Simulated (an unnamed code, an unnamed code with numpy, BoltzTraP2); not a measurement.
# Strain and the band edges of AlGaN2, part 2 of 2

Wanted: volume and shear deformation potentials of AlGaN2, with elastic constants from the same runs. The cell was relaxed beforehand at this level; its volume lies 2.5 % under that of the starting entry.

unnamed code; DFT LDA, scalar-relativistic, plane waves, PAW.

So far. Step 5 (Strained cell: uniform, -0.5 %): The pressure is 3.19 GPa.

### 8. Strained cell: along z, +0.5 % (continued)

From the run's Fermi level; bands 1 to 13 are filled. Levels at the listed points:

| k1 | k2 | k3 | band 11 (eV) | band 12 (eV) | band 13 (eV) | band 14 (eV) | band 15 (eV) | band 16 (eV) |
| --- | --- | --- | --- | --- | --- | --- | --- | --- |
| 0 | 0 | 0 | -1.745 | -1.505 | -1.505 | 1.505 | 2.004 | 6.096 |
| 0.5 | 0.5 | 0 | -3.852 | -3.852 | -3.83 | 1.736 | 1.736 | 4.783 |
| 0 | 0 | 0 | -1.745 | -1.505 | -1.505 | 1.505 | 2.004 | 6.096 |

### 9. Strained cell: along z, -0.5 %

The opposite sign, so that central differences cancel the even orders.

The cell differs from the one that the last finished run ended in (c 4.406 → 4.362 Å).

Contents of input.yaml:

```yaml
crystal:
  lattice:
    - [3.1152864404, 0.0, 0.0]
    - [0.0, 3.1152864404, 0.0]
    - [0.0, 0.0, 4.3624087419]
  atoms:
    - { symbol: Al, position: [0.5, 0.5, 0.5] }
    - { symbol: Ga, position: [0.0, 0.0, 0.0] }
    - { symbol: "N", position: [0.5, 0.0, 0.740051333] }
    - { symbol: "N", position: [0.0, 0.5, 0.259948667] }
kpoints:
  mp_grid: { grid: [6, 6, 4] }
hamiltonian:
  xc: lda
scf:
  occupations: { method: gaussian, width: 0.01 }
  n_extra_bands: 8
output:
  forces: true
  stress: true
  eigenvalues: true
  eigenstates: { kpoints: [[0.0, 0.0, 0.0], [0.5, 0.5, 0.0], [0.0, 0.0, 0.0]] }
  write_potential: true
  volumetric_format: npy
relax:
  adjacent_minimum: "off"
  f_tol: 0.002
  max_steps: 30
```

Run with:

```bash
$ dft run input.yaml --threads 2 --pin off --max-ram 5120MiB --backend cpu --events-out ev --progress --plain --runs-dir out
```

Numbers of over 12 decimals in the logs are rounded to 6 here.

What it wrote:

```text
[...]
Crystal: 4 atoms, lattice volume = 42.337 Å³
Basis set: ecut = 420 eV, 847 PW (Γ)
Bands: 21, of which v1, the nominal top of the filled ones, is band 13 counted from 1 (12 counted from 0)
Symmetry: 8 space group operations
[...]
k-points: 30 of 144 (time reversal used)
[...]
k-point 29: bands = [... 9 lower, 4.3420, 5.1201, 5.1212, 5.1212, 14.6942, 14.6942, 17.5659, 19.3902, ... 4 higher]
--- Relaxed structure (3 steps of the walk, 3 accepted, 0 SCFs on fresh bases) ---
  F+E_penalty+E_count = -4971.88883062 eV   max|allowed force component| = 2.442e-5 eV/Å
  atoms:
    - { symbol: Al, position: [0.5, 0.5, 0.5] }
    - { symbol: Ga, position: [0, 0.0, 0.0] }
    - { symbol: N, position: [0.5, 0.0, 0.739940] }
    - { symbol: N, position: [0, 0.5, 0.260060] }
[key lines of the parts left out:]
SCF converged after 6 iterations
Free energy (F): -4971.888831 eV
Fermi energy:    10.027407 eV
P = ⅓ Tr σ = 1.0165 GPa (10.165 kbar)
```

The job ended after 3.7 s (2 threads of Arm Neoverse V2, shared host; peak memory 0.33 GiB; 7 s of CPU time).

From the run's Fermi level; bands 1 to 13 are filled. Levels at the listed points:

| k1 | k2 | k3 | band 11 (eV) | band 12 (eV) | band 13 (eV) | band 14 (eV) | band 15 (eV) | band 16 (eV) |
| --- | --- | --- | --- | --- | --- | --- | --- | --- |
| 0 | 0 | 0 | -1.757 | -1.549 | -1.549 | 1.549 | 1.951 | 6.013 |
| 0.5 | 0.5 | 0 | -3.878 | -3.878 | -3.857 | 1.73 | 1.73 | 4.872 |
| 0 | 0 | 0 | -1.757 | -1.549 | -1.549 | 1.549 | 1.951 | 6.013 |

### 10. Deformation potentials

Levels of different cells share no zero. Differences between bands need none; single edges are taken against the potential at the nuclei.

This step: DFT LDA, scalar-relativistic, plane waves, PAW (unnamed code with numpy post-processing).

This step gave:

- modulus for uniform scaling (Voigt): 206.7 GPa
- conduction volume potential: -6.026 eV, from the electrostatic potential at the nuclei
- valence volume potential: 1.456 eV, from the electrostatic potential at the nuclei
- longitudinal constants: 403.4, 403.4, 289.7 GPa, along x, y and z of the run's Cartesian frame, ions relaxed
- effective acoustic potentials: 6.01, 3.43 eV, electrons and holes, as the scattering model takes them: the volume part, with a shear part where a uniaxial potential or b and d were obtained; below cubic symmetry the r.m.s. over the strain directions that were run, each counted once
- bulk modulus: 206.7 GPa
- volume deformation potential of the gap: -7.482 eV, dE_gap/dlnV
- pressure coefficient of the gap: 36.3 meV/GPa

Central differences at +-0.005; hydro per unit volume strain; mean over a degenerate set; potential at the nuclei: smooth potential under a Gaussian of 0.2 Å, mean over atoms; neither reference gives absolute potentials. Deformation, by row:

| strain | band | point | kx (Å⁻¹) | ky (Å⁻¹) | kz (Å⁻¹) | dE/d(strain), from the electrostatic potential at the nuclei (eV) | the same from the deepest semicore band (eV) | lowest branch less the mean (eV) | highest branch less the mean (eV) |
| --- | --- | --- | --- | --- | --- | --- | --- | --- | --- |
| hydro | conduction | Γ | 0 | 0 | 0 | -6.026 | - | - | - |
| hydro | conduction | M | -1.008 | -1.008 | 0 | 1.102 | - | 0 | 0 |
| hydro | valence | Γ | 0 | 0 | 0 | 1.456 | - | 0 | 0 |
| xx | conduction | Γ | 0 | 0 | 0 | -6.053 | - | - | - |
| xx | conduction | M | -1.008 | -1.008 | 0 | 2.121 | - | -0.468 | 0.468 |
| xx | valence | Γ | 0 | 0 | 0 | 0.781 | - | -3.893 | 3.893 |
| zz | conduction | Γ | 0 | 0 | 0 | -5.963 | - | - | - |
| zz | conduction | M | -1.008 | -1.008 | 0 | -0.946 | - | 0 | 0 |
| zz | valence | Γ | 0 | 0 | 0 | 2.79 | - | 0 | 0 |

One per cent more volume, by uniform scaling, moves the gap of 3.05 eV by -75 meV.

### 11. Outcome

```json
{"modulus for uniform scaling (Voigt)": "206.7 GPa", "conduction volume potential": "-6.026 eV, from the electrostatic potential at the nuclei", "valence volume potential": "1.456 eV, from the electrostatic potential at the nuclei", "longitudinal constants": "403.4, 403.4, 289.7 GPa, along x, y and z of the run's Cartesian frame, ions relaxed", "effective acoustic potentials": "6.01, 3.43 eV, electrons and holes, as the scattering model takes them: the volume part, with a shear part where a uniaxial potential or b and d were obtained; below cubic symmetry the r.m.s. over the strain directions that were run, each counted once", "bulk modulus": "206.7 GPa", "volume deformation potential of the gap": "-7.482 eV, dE_gap/dlnV", "pressure coefficient of the gap": "36.3 meV/GPa"}
```

In words: The gap changes by -7.48 eV per unit of uniform volume strain, and by 36 meV per GPa of hydrostatic pressure. Uniform shrinking of the cell opens the gap. Differences between bands need no reference. Shifts of a single edge depend on the reference, and the one used here is not absolute. The order of the valleys is fragile: by their volume potentials in LDA the M valley drops below the Γ valley at a volume change of about -2.9 %. Spin–orbit coupling is left out, which can shift and split bands of the heavier elements. Heavy hole masses rest on level differences of a few meV, which the changing plane-wave count disturbs at this cutoff; they can be off by a quarter.

[Launcher and loader lines and one remark on files are left out of these logs.]

[Logs are printed without paths, hosts, clocks, repeated set-up lines and the standing remarks that a program may print on its own settings, such as how far it seeks lower states.]

[Hosts, paths, dates, database ids (printed as entryN), source tags and the programs' standing remarks are cut or masked in the printed files.]
